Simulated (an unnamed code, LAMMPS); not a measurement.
# Glassy 40SiO2-28Al2O3-16Li2O-16SrO (mol %) (85 atoms) in motion

How do the atoms of glassy 40SiO2-28Al2O3-16Li2O-16SrO (mol %) (85 atoms) move, and what local order do they keep?

Method: Kohn-Sham DFT, revPBE, PAW (set soft_2), plane waves, in the unnamed code.

### Step 1. The starting structure

The cell holds 85 atoms: 10 Si, 14 Al, 8 Li, 4 Sr and 49 O. Its edges and angles: a = 10.327 Å, b = 10.327 Å, c = 10.327 Å, α = 90.0°, β = 90.0°, γ = 90.0°. 85 atoms (10 Si, 14 Al, 8 Li, 4 Sr, 49 O) placed at random at 2.79 g/cm³, melted at 4000 K for 10 ps at fixed volume with the Morse and Coulomb pair potential with partial charges (Pedone, Malavasi, Menziani, Cormack and Segre, J. Phys. Chem. B 110, 11780 (2006)). Quenched from 4000 K to 300 K at 6 K/ps and fixed volume, held 5 ps, then minimised at fixed cell.

What the set-up can't give: The quench rate of 6 K/ps far exceeds what a furnace or splat quench reaches, so expect more defects and frozen-in strain than in a real sample. The network of bonds at the start is that of the classical potential that made the cell, and needn't be the one that DFT or experiment would give. Only the Γ point is sampled, in a cell whose shortest periodic width is 10 Å.

### Step 2. Making the structure

A classical potential supplies the starting structure, since it reaches far longer times than DFT.

This step: classical MD, Morse and Coulomb pair potential with partial charges (Pedone, Malavasi, Menziani, Cormack and Segre, J. Phys. Chem. B 110, 11780 (2006)) (LAMMPS 22 Jul 2025 - Update 4).

Contents of in.lmp:

```
# melt-quench of Si10Al14Li8Sr4O49
units metal
atom_style charge
boundary p p p
region box block 0 10.3272 0 10.3272 0 10.3272
create_box 5 box
mass 1 28.0850   # Si
mass 2 26.9815   # Al
mass 3 6.9400   # Li
mass 4 87.6200   # Sr
mass 5 15.9990   # O
create_atoms 1 random 10 433863 NULL overlap 1.5 maxtry 2000
create_atoms 2 random 14 433870 NULL overlap 1.5 maxtry 2000
create_atoms 3 random 8 433877 NULL overlap 1.5 maxtry 2000
create_atoms 4 random 4 433884 NULL overlap 1.5 maxtry 2000
create_atoms 5 random 49 433891 NULL overlap 1.5 maxtry 2000
pair_style hybrid/overlay pedone 5.5 coul/long 8.0
pair_coeff * * coul/long
pair_coeff 1 5 pedone 0.340554 2.006700 2.100000 1   # Si-O
pair_coeff 2 5 pedone 0.361581 1.900442 2.164818 0.9   # Al-O
pair_coeff 3 5 pedone 0.001114 3.429506 2.681360 1   # Li-O
pair_coeff 4 5 pedone 0.019623 1.886000 3.328330 3   # Sr-O
pair_coeff 5 5 pedone 0.042395 1.379316 3.618701 22   # O-O
set type 1 charge 2.4
set type 2 charge 1.8
set type 3 charge 0.6
set type 4 charge 1.2
set type 5 charge -1.2
kspace_style pppm 1.0e-4
neigh_modify delay 0 every 1 check yes
thermo_style custom step time temp pe press density
thermo_modify norm yes
timestep 0.002
thermo 100
# [... 18 lines left out ...]
thermo 1250
fix md all nvt temp 300 300 0.2
run 2500 post no
unfix md
thermo 100
min_style cg
minimize 0 1e-3 2000 20000
write_dump all custom glass.dump id type xs ys zs modify sort id
```

Started as:

```console
$ lmp -in in.lmp -log none -nocite
```

Numbers of over 12 decimals in the logs are rounded to 6 here.

The log of the run:

```text
LAMMPS (22 Jul 2025 - Update 4)
Created orthogonal box = (0 0 0) to (10.3272 10.3272 10.3272)
Created 10 atoms
Created 14 atoms
Created 8 atoms
Created 4 atoms
Created 49 atoms
PPPM initialization ...
  G vector (1/distance) = 0.38732042
  grid = 12 12 12
  estimated relative force accuracy = 4.0234882e-05
   Step          Time           Temp          PotEng         Press         Density
         0   0              0             -3.7640816      589653.11      2.7869592
        70   0.14           0             -12.859166     -27650.753      2.7869592
Minimization stats:
  Stopping criterion = energy tolerance
  Energy initial, next-to-last, final =
     -3.76408158574035  -12.8580119017911  -12.8591662760172
  Force two-norm initial, final = 251.01535 2.5779302
  Iterations, force evaluations = 70 83
   Step          Time           Temp          PotEng         Press         Density
         0   0              4000          -12.859166      14467.975      2.7869592
       500   1              1636.7844     -12.714717     -5956.0913      2.7869592
      1000   2              1819.5486     -12.743291     -10391.116      2.7869592
[... 3 lines left out ...]
      2499   4.998          3353.0028     -12.346065      39441.853      2.7869592
      3332   6.664          4198.7991     -12.448358      34743.11       2.7869592
      4165   8.33           4164.8602     -12.397638      78952.427      2.7869592
      4998   9.996          3936.177      -12.341908      48608.77       2.7869592
      5831   11.662         3932.3987     -12.420417     -5547.2727      2.7869592
[... 1 line left out ...]
   Step          Time           Temp          PotEng         Press         Density
[... 12 lines left out ...]
   Step          Time           Temp          PotEng         Press         Density
[... 2 lines left out ...]
    316250   632.5          309.0195      -13.049641     -13835.475      2.7869592
    316833   633.666        278.99849     -13.046766     -14391.706      2.7869592
   Step          Time           Temp          PotEng         Press         Density
    316833   633.666        278.99849     -13.046766     -14391.706      2.7869592
    316850   633.7          278.99849     -13.086778     -19315.897      2.7869592
Minimization stats:
  Stopping criterion = linesearch alpha is zero
  Energy initial, next-to-last, final =
       -13.04676636684   -13.086778218875   -13.086778218875
  Force two-norm initial, final = 11.620285 0.36722989
  Iterations, force evaluations = 17 67
```

### Step 3. Dynamics at 300 K

A Langevin thermostat couples each atom to a heat bath, at the price of damped dynamics. The time step is 1.0 fs.

Contents of input.yaml:

```yaml
crystal:
  lattice:
    - [10.3272, 0.0, 0.0]
    - [0.0, 10.3272, 0.0]
    - [0.0, 0.0, 10.3272]
  atoms:
    - { symbol: Si, position: [0.70736, 0.32857, 0.29268] }
    - { symbol: Si, position: [0.90665, 0.5392, 0.92761] }
    - { symbol: Si, position: [0.26176, 0.30095, 0.81847] }
    - { symbol: Si, position: [0.15031, 0.505, 0.13473] }
    - { symbol: Si, position: [0.26665, 0.71498, 0.96072] }
    - { symbol: Si, position: [0.22297, 0.25417, 0.45618] }
    - { symbol: Si, position: [0.75692, 0.9853, 0.85426] }
    - { symbol: Si, position: [0.83062, 0.67546, 0.43824] }
    - { symbol: Si, position: [0.92132, 0.92191, 0.59856] }
    - { symbol: Si, position: [0.54779, 0.99168, 0.46458] }
    - { symbol: Al, position: [0.3095, 0.56739, 0.68503] }
    - { symbol: Al, position: [0.19667, 0.80628, 0.58042] }
    - { symbol: Al, position: [0.84344, 0.08849, 0.38228] }
    - { symbol: Al, position: [0.46092, 0.43346, 0.35522] }
    - { symbol: Al, position: [0.73826, 0.2764, 0.95846] }
    - { symbol: Al, position: [0.50815, 0.0993, 0.20357] }
    - { symbol: Al, position: [0.55424, 0.8374, 0.02802] }
    - { symbol: Al, position: [0.73316, 0.61796, 0.15652] }
    - { symbol: Al, position: [0.92625, 0.07817, 0.09257] }
    - { symbol: Al, position: [0.44186, 0.32805, 0.05709] }
    - { symbol: Al, position: [0.10694, 0.54116, 0.44675] }
    - { symbol: Al, position: [0.53603, 0.67234, 0.5089] }
    - { symbol: Al, position: [0.35467, 0.05802, 0.66259] }
    - { symbol: Al, position: [0.21012, 0.19458, 0.16322] }
    - { symbol: Li, position: [0.04078, 0.75666, 0.81649] }
    - { symbol: Li, position: [0.01765, 0.30399, 0.99115] }
    - { symbol: Li, position: [0.36535, 0.77183, 0.3633] }
    - { symbol: Li, position: [0.43698, 0.6116, 0.1766] }
    - { symbol: Li, position: [0.72814, 0.89577, 0.23751] }
    - { symbol: Li, position: [0.45862, 0.79276, 0.76883] }
    - { symbol: Li, position: [0.2603, 0.01557, 0.39133] }
    - { symbol: Li, position: [0.01478, 0.30739, 0.31064] }
    - { symbol: Sr, position: [0.561, 0.3025, 0.69091] }
    - { symbol: Sr, position: [0.94375, 0.38454, 0.65702] }
    - { symbol: Sr, position: [0.12384, 0.016, 0.85625] }
    - { symbol: Sr, position: [0.04632, 0.81482, 0.21831] }
    - { symbol: O, position: [0.6962, 0.63672, 0.49571] }
    - { symbol: O, position: [0.19936, 0.62794, 0.5645] }
    - { symbol: O, position: [0.4445, 0.59782, 0.38618] }
    - { symbol: O, position: [0.50882, 0.06703, 0.59579] }
    - { symbol: O, position: [0.31142, 0.89682, 0.67126] }
    - { symbol: O, position: [0.03056, 0.50885, 0.02853] }
    - { symbol: O, position: [0.72498, 0.13976, 0.84595] }
    - { symbol: O, position: [0.09505, 0.10733, 0.07895] }
    - { symbol: O, position: [0.15838, 0.3548, 0.16099] }
    - { symbol: O, position: [0.87208, 0.9808, 0.96416] }
    - { symbol: O, position: [0.17709, 0.17344, 0.32862] }
    - { symbol: O, position: [0.33354, 0.15983, 0.79573] }
    - { symbol: O, position: [0.12176, 0.56575, 0.27847] }
    - { symbol: O, position: [0.5222, 0.83946, 0.47685] }
    - { symbol: O, position: [0.46107, 0.62765, 0.65044] }
    - { symbol: O, position: [0.83083, 0.40509, 0.88875] }
    - { symbol: O, position: [0.62258, 0.22011, 0.21957] }
    - { symbol: O, position: [0.3974, 0.79685, 0.97207] }
    - { symbol: O, position: [0.69021, 0.02335, 0.41736] }
    - { symbol: O, position: [0.0573, 0.87068, 0.65852] }
    - { symbol: O, position: [0.81863, 0.62841, 0.01339] }
    - { symbol: O, position: [0.11494, 0.36798, 0.47773] }
    - { symbol: O, position: [0.1419, 0.80419, 0.97805] }
    - { symbol: O, position: [0.89284, 0.01091, 0.24115] }
    - { symbol: O, position: [0.63939, 0.89326, 0.89007] }
    - { symbol: O, position: [0.24821, 0.14293, 0.55998] }
    - { symbol: O, position: [0.94287, 0.57356, 0.46897] }
    - { symbol: O, position: [0.57435, 0.96633, 0.13371] }
    - { symbol: O, position: [0.61092, 0.37201, 0.41161] }
    - { symbol: O, position: [0.57914, 0.32176, 0.96518] }
    - { symbol: O, position: [0.19932, 0.84368, 0.41898] }
    - { symbol: O, position: [0.81666, 0.70341, 0.28312] }
    - { symbol: O, position: [0.8249, 0.94274, 0.7185] }
    - { symbol: O, position: [0.44895, 0.04399, 0.3542] }
    - { symbol: O, position: [0.26134, 0.64624, 0.82403] }
    - { symbol: O, position: [0.85512, 0.22428, 0.06657] }
    - { symbol: O, position: [0.30731, 0.40034, 0.70665] }
    - { symbol: O, position: [0.37486, 0.17436, 0.12685] }
    - { symbol: O, position: [0.3148, 0.3571, 0.94934] }
    - { symbol: O, position: [0.7361, 0.45724, 0.21269] }
    - { symbol: O, position: [0.87767, 0.81204, 0.49959] }
    - { symbol: O, position: [0.59411, 0.70388, 0.12586] }
    - { symbol: O, position: [0.93411, 0.05444, 0.52019] }
    - { symbol: O, position: [0.44506, 0.42385, 0.19011] }
    - { symbol: O, position: [0.25649, 0.60745, 0.07791] }
    - { symbol: O, position: [0.34904, 0.3347, 0.42521] }
    - { symbol: O, position: [0.83384, 0.2569, 0.35357] }
    - { symbol: O, position: [0.95915, 0.59375, 0.79736] }
    - { symbol: O, position: [0.11062, 0.27568, 0.82052] }
kpoints:
  mp_grid: { grid: [1, 1, 1] }
hamiltonian:
  xc: revpbe
scf:
  occupations: { method: fermi_dirac, width: 0.025 }
output:
  forces: true
  stress: true
md:
  timestep: 1.0
  n_steps: 200
  ensemble: nvt_langevin
  temperature: 300
  initial_velocities: maxwell_boltzmann
  seed: 6726
```

Started as:

```console
$ dft run input.yaml --threads 4 --pin off --max-ram 8192MiB --backend cpu --events-out ev --progress --plain --runs-dir out
```

The log of the run:

```text
Warning: md: disabling space-group detection — thermal motion breaks the input geometry's symmetry, so no spatial operation reduces the k-mesh or symmetrises the density; time reversal is kept, so that k and −k are solved as one point where they differ and the mesh holds both, and exact exchange and, on two spinor components, a DFT+U term hold to it where the run has them: [...]
Warning: output.stress: scf.convergence.dr2_threshold = 8.5e-8 eV (the default of an md: trajectory) is looser than the 8.5e-9 eV advised for a printed stress (1e-10 eV for each atom of the cell: 85). What an SCF threshold leaves in a stress goes as its square root, and in the free energy as the threshold itself, and one threshold admits the most on a small cell: [...]
Engine: dft, aarch64-unknown-linux-gnu
Pseudopotentials: kind: paw
Pseudopotential: Si, paw, valence charge 4, recommended cutoff 420 eV (normal), Si.paw
Pseudopotential: Al, paw, valence charge 3, recommended cutoff 420 eV (normal), Al.paw
Pseudopotential: Li, paw, valence charge 3, recommended cutoff 420 eV (normal), Li.paw
Pseudopotential: Sr, paw, valence charge 10, recommended cutoff 420 eV (normal), Sr.paw
Pseudopotential: O, paw, valence charge 6, recommended cutoff 420 eV (normal), O.paw
[... 5 lines on functional and potentials left out ...]
Crystal: 85 atoms, lattice volume = 1101.407 Å³
Basis set: ecut = 420 eV, 21559 PW (Γ), exchange–correlation on 144×144×144 points (8 copies of the dense FFT grid, shifted against one another)
Bands: 305, of which v1, the nominal top of the filled ones, is band 220 counted from 1 (219 counted from 0)
Symmetry: 1 space group operations
k-points: 1
[... 15 lines on functional and potentials left out ...]
Initial density: superposition of atomic densities (neutral atoms: chi_scale 0, normalization atom), corrected by the library's trained network
Initial wavefunctions: pseudopotential atomic-orbital guess
Functional: x = revpbe(κ = 1.245, μ = 0.219515), c = pbe(β = 0.066725)
SCF iter   1: F=—  HF=-57748.633160 eV  |F-HF|=—  |Δ(HF+E_count)|=         —  Δρ=3.77e-3  dr2=2.00e-1  ethr=1.77e-3  ⟨swp⟩=7.0  Hψ=1561  notcnv=0  defer=64
preconditioner: auto → Resta (q_TF=auto, 2.341 Å⁻¹)  ε∞=3.2  [insulator: Δε(μ)=3.408 eV  Ē_g=15.478 eV  σ=0.025 eV  W_gap=1.00  n_scr=250 (ndim 8)  ℏωp=22.8 eV  f_vac=0.101  D(μ)=0.00/eV (n_scr^D=0)  ε∞_Penn≈3.2]
SCF iter   2: F=—  HF=-57748.616108 eV  |F-HF|=—  |Δ(HF+E_count)|=   1.71e-2  Δρ=1.91e-3  dr2=2.98e-2  ethr=4.54e-5  ⟨swp⟩=2.0  Hψ=500  notcnv=0  defer=81
SCF iter   3: F=—  HF=-57748.618918 eV  |F-HF|=—  |Δ(HF+E_count)|=   2.81e-3  Δρ=7.83e-4  dr2=9.72e-3  ethr=6.77e-6  ⟨swp⟩=2.0  Hψ=375  notcnv=0  defer=81
SCF iter   4: F=—  HF=-57748.620689 eV  |F-HF|=—  |Δ(HF+E_count)|=   1.77e-3  Δρ=2.30e-4  dr2=6.56e-4  ethr=2.21e-6  ⟨swp⟩=2.0  Hψ=389  notcnv=0  defer=81
SCF iter   5: F=—  HF=-57748.621074 eV  |F-HF|=—  |Δ(HF+E_count)|=   3.85e-4  Δρ=1.47e-4  dr2=2.22e-4  ethr=1.49e-7  ⟨swp⟩=2.0  Hψ=428  notcnv=0  defer=81
SCF iter   6: F=—  HF=-57748.621186 eV  |F-HF|=—  |Δ(HF+E_count)|=   1.12e-4  Δρ=3.50e-5  dr2=1.50e-5  ethr=5.05e-8  ⟨swp⟩=2.0  Hψ=389  notcnv=0  defer=81
SCF iter   7: F=—  HF=-57748.621805 eV  |F-HF|=—  |Δ(HF+E_count)|=   6.19e-4  Δρ=2.24e-5  dr2=4.78e-6  ethr=3.41e-9  ⟨swp⟩=2.0  Hψ=525  notcnv=0  defer=81
SCF iter   8: F=—  HF=-57748.621809 eV  |F-HF|=—  |Δ(HF+E_count)|=   3.79e-6  Δρ=7.80e-6  dr2=6.56e-7  ethr=1.09e-9  ⟨swp⟩=2.0  Hψ=415  notcnv=0  defer=81
SCF iter   9: F=-57748.621810 eV  HF=-57748.621810 eV  |F-HF|=1.13e-7  |Δ(HF+E_count)|=   1.14e-6  Δρ=2.49e-6  dr2=7.91e-8  ethr=1.93e-11  ⟨swp⟩=3.0  Hψ=972  notcnv=0
SCF 1 converged in 9 iterations: F = -57748.621810 eV  dr2 = 7.91e-8
[... from here on, the SCF cycles and remarks between the steps are left out, and one step in 2 is shown ...]
md step     0: t =     0.00 fs  T =   296.5 K  F+E_penalty+E_count = -57748.62180992 eV  E_kin = 3.257352 eV  P_inst = 7.7543 GPa  (9 SCF iters)
md step     1: t =     1.00 fs  T =   295.9 K  F+E_penalty+E_count = -57748.59773344 eV  E_kin = 3.251489 eV  P_inst = 7.7206 GPa  (8 SCF iters)
md step     3: t =     3.00 fs  T =   283.2 K  F+E_penalty+E_count = -57748.55189824 eV  E_kin = 3.111151 eV  P_inst = 7.5017 GPa  (8 SCF iters)
md step     5: t =     5.00 fs  T =   282.1 K  F+E_penalty+E_count = -57748.55451294 eV  E_kin = 3.099227 eV  P_inst = 7.1094 GPa  (6 SCF iters)
md step     7: t =     7.00 fs  T =   293.3 K  F+E_penalty+E_count = -57748.66796350 eV  E_kin = 3.222233 eV  P_inst = 6.5465 GPa  (6 SCF iters)
md step     9: t =     9.00 fs  T =   309.0 K  F+E_penalty+E_count = -57748.88079771 eV  E_kin = 3.395231 eV  P_inst = 5.8390 GPa  (6 SCF iters)
md step    11: t =    11.00 fs  T =   324.5 K  F+E_penalty+E_count = -57749.14196067 eV  E_kin = 3.564859 eV  P_inst = 5.0144 GPa  (6 SCF iters)
md step    13: t =    13.00 fs  T =   353.3 K  F+E_penalty+E_count = -57749.39080793 eV  E_kin = 3.881630 eV  P_inst = 4.1400 GPa  (6 SCF iters)
md step    15: t =    15.00 fs  T =   361.5 K  F+E_penalty+E_count = -57749.57163038 eV  E_kin = 3.971450 eV  P_inst = 3.2719 GPa  (6 SCF iters)
md step    17: t =    17.00 fs  T =   358.6 K  F+E_penalty+E_count = -57749.61910526 eV  E_kin = 3.939615 eV  P_inst = 2.4824 GPa  (6 SCF iters)
md step    19: t =    19.00 fs  T =   353.0 K  F+E_penalty+E_count = -57749.57275440 eV  E_kin = 3.878834 eV  P_inst = 1.7931 GPa  (6 SCF iters)
md step    21: t =    21.00 fs  T =   347.9 K  F+E_penalty+E_count = -57749.44931326 eV  E_kin = 3.822228 eV  P_inst = 1.2360 GPa  (6 SCF iters)
md step    23: t =    23.00 fs  T =   334.1 K  F+E_penalty+E_count = -57749.23376854 eV  E_kin = 3.670962 eV  P_inst = 0.8026 GPa  (6 SCF iters)
md step    25: t =    25.00 fs  T =   307.6 K  F+E_penalty+E_count = -57748.95859926 eV  E_kin = 3.379797 eV  P_inst = 0.4536 GPa  (6 SCF iters)
[...]
md step   193: t =   193.00 fs  T =   273.5 K  F+E_penalty+E_count = -57749.20125952 eV  E_kin = 3.005437 eV  P_inst = 2.8567 GPa  (6 SCF iters)
md step   195: t =   195.00 fs  T =   258.8 K  F+E_penalty+E_count = -57749.05781636 eV  E_kin = 2.843139 eV  P_inst = 2.7695 GPa  (6 SCF iters)
md step   197: t =   197.00 fs  T =   257.0 K  F+E_penalty+E_count = -57748.99446978 eV  E_kin = 2.823458 eV  P_inst = 2.6973 GPa  (6 SCF iters)
md step   199: t =   199.00 fs  T =   252.1 K  F+E_penalty+E_count = -57749.02591853 eV  E_kin = 2.769460 eV  P_inst = 2.5851 GPa  (6 SCF iters)
md step   200: t =   200.00 fs  T =   257.5 K  F+E_penalty+E_count = -57749.07784047 eV  E_kin = 2.828906 eV  P_inst = 2.5304 GPa  (8 SCF iters)
SCF converged after 8 iterations
Free energy (F): -57749.077840 eV
Harris-Foulkes:  -57749.077840 eV  (|F-HF|=1.64e-9)
Internal energy: -57749.077840 eV  (E = F + TS)
E sigma→0 (E₀):  -57749.077840 eV
Fermi energy:    5.824459 eV
--- Per-component energies (eV) ---
  E_band       = -2186.615115
  E_kinetic    = 10691.332765
  E_local      = -27351.459583  (includes V_loc(G=0)·N_el)
  E_nonlocal   = 3226.978610
  E_hartree    = 9833.984554
  E_xc         = -5577.625894
  E_vxc        = -6323.222760  (∫ρ·V_xc dr)
  E_paw        = -30512.239905  (= ΣΔE_a)
  E_vpaw       = -2098.334551  (= ΣTr[D̂ρ^β])
  E_aug_tail   = 0.122472  (compensation charges beyond the density's cutoff)
  E_ewald      = -18058.830004
  E_core_change = -1.340857  (= ΣΔE_core)
  E_smearing   = -0.000000  (= −TS)
  E_closure    = 0.000000  (closes the sum)
  Σ components = -57749.077840   (vs F -57749.077840, Δ=0.00e0)
--- Forces (eV/Å), atoms counted from 1 ---
  atom   1  Si    -1.94060678     0.34910180     0.37616819
  atom   2  Si     0.75238637    -0.32436508    -0.58156360
  atom   3  Si     0.38730704     1.41903509    -1.46402748
  atom   4  Si    -1.29052537     0.84646286     0.78152768
  atom   5  Si    -0.64691862    -1.14421380     0.57096639
  atom   6  Si     0.60297587    -1.90442732    -1.33692159
  atom   7  Si     2.19557373    -0.50999042    -0.57962658
  atom   8  Si    -0.83413322    -0.21797832     1.94370540
  atom   9  Si     1.53188426    -1.41309172     0.82219691
  atom  10  Si    -0.05368389    -1.65077426    -0.16092554
  atom  11  Al     0.12507507     1.04157703     0.25925849
  atom  12  Al    -0.70644728    -0.01170908    -0.71488425
  atom  13  Al    -0.46170186     0.28570648    -0.24812560
  atom  14  Al     0.57896367    -0.67893232    -0.58686531
[...]
atom  84  O     -0.03559735    -0.63880308     0.16695498
  atom  85  O     -0.26408227    -0.44791121     0.17660761
  max |Σ_I F_I| component: 1.03e-4 eV/Å
--- Stress (GPa, compression-positive) ---
        3.475168      -1.488891      -1.449240
       -1.488894       2.153600      -0.212700
       -1.449238      -0.212698       1.139287
  P = ⅓ Tr σ = 2.2560 GPa (22.560 kbar)
--- MD trajectory: 200 steps, t = 0.0 → 200.0 fs ---
  final state: T = 257.5 K   F+E_penalty+E_count = -57749.07784047 eV   E_kin = 2.828906 eV
```

Elapsed: 18 min, on 4 threads of Arm Neoverse V2, shared host; peak memory 1.4 GiB; 68 min of CPU time.

The program notes that the SCF threshold is loose for the stress and it switched symmetry off.

The trajectory, sampled:

```
time (fs)  T (K)  potential (meV/atom)
      0.0    296                   0.0
     13.0    353                  -9.0
     27.0    292                  -0.6
     40.0    306                   2.7
     53.0    323                  -1.5
     67.0    292                   2.4
     80.0    317                  -4.2
     93.0    307                  -3.2
    107.0    309                  -2.9
    120.0    313                  -4.9
    133.0    303                  -3.5
    147.0    302                  -5.2
    160.0    267                  -3.9
    173.0    285                  -7.8
    187.0    301                 -10.5
    200.0    257                  -5.4
```

Mean square displacement from the first frame to the last: Si 0.025 Å², Al 0.024 Å², Li 0.36 Å², Sr 0.063 Å², O 0.056 Å².

(Part 1 of 4 ends here.)

[Logs are printed without paths, hosts, clocks, repeated set-up lines and the standing remarks that a program may print on its own settings, such as how far it seeks lower states.]

[Hosts, paths, dates, database ids (printed as entryN), source tags and the programs' standing remarks are cut or masked in the printed files.]
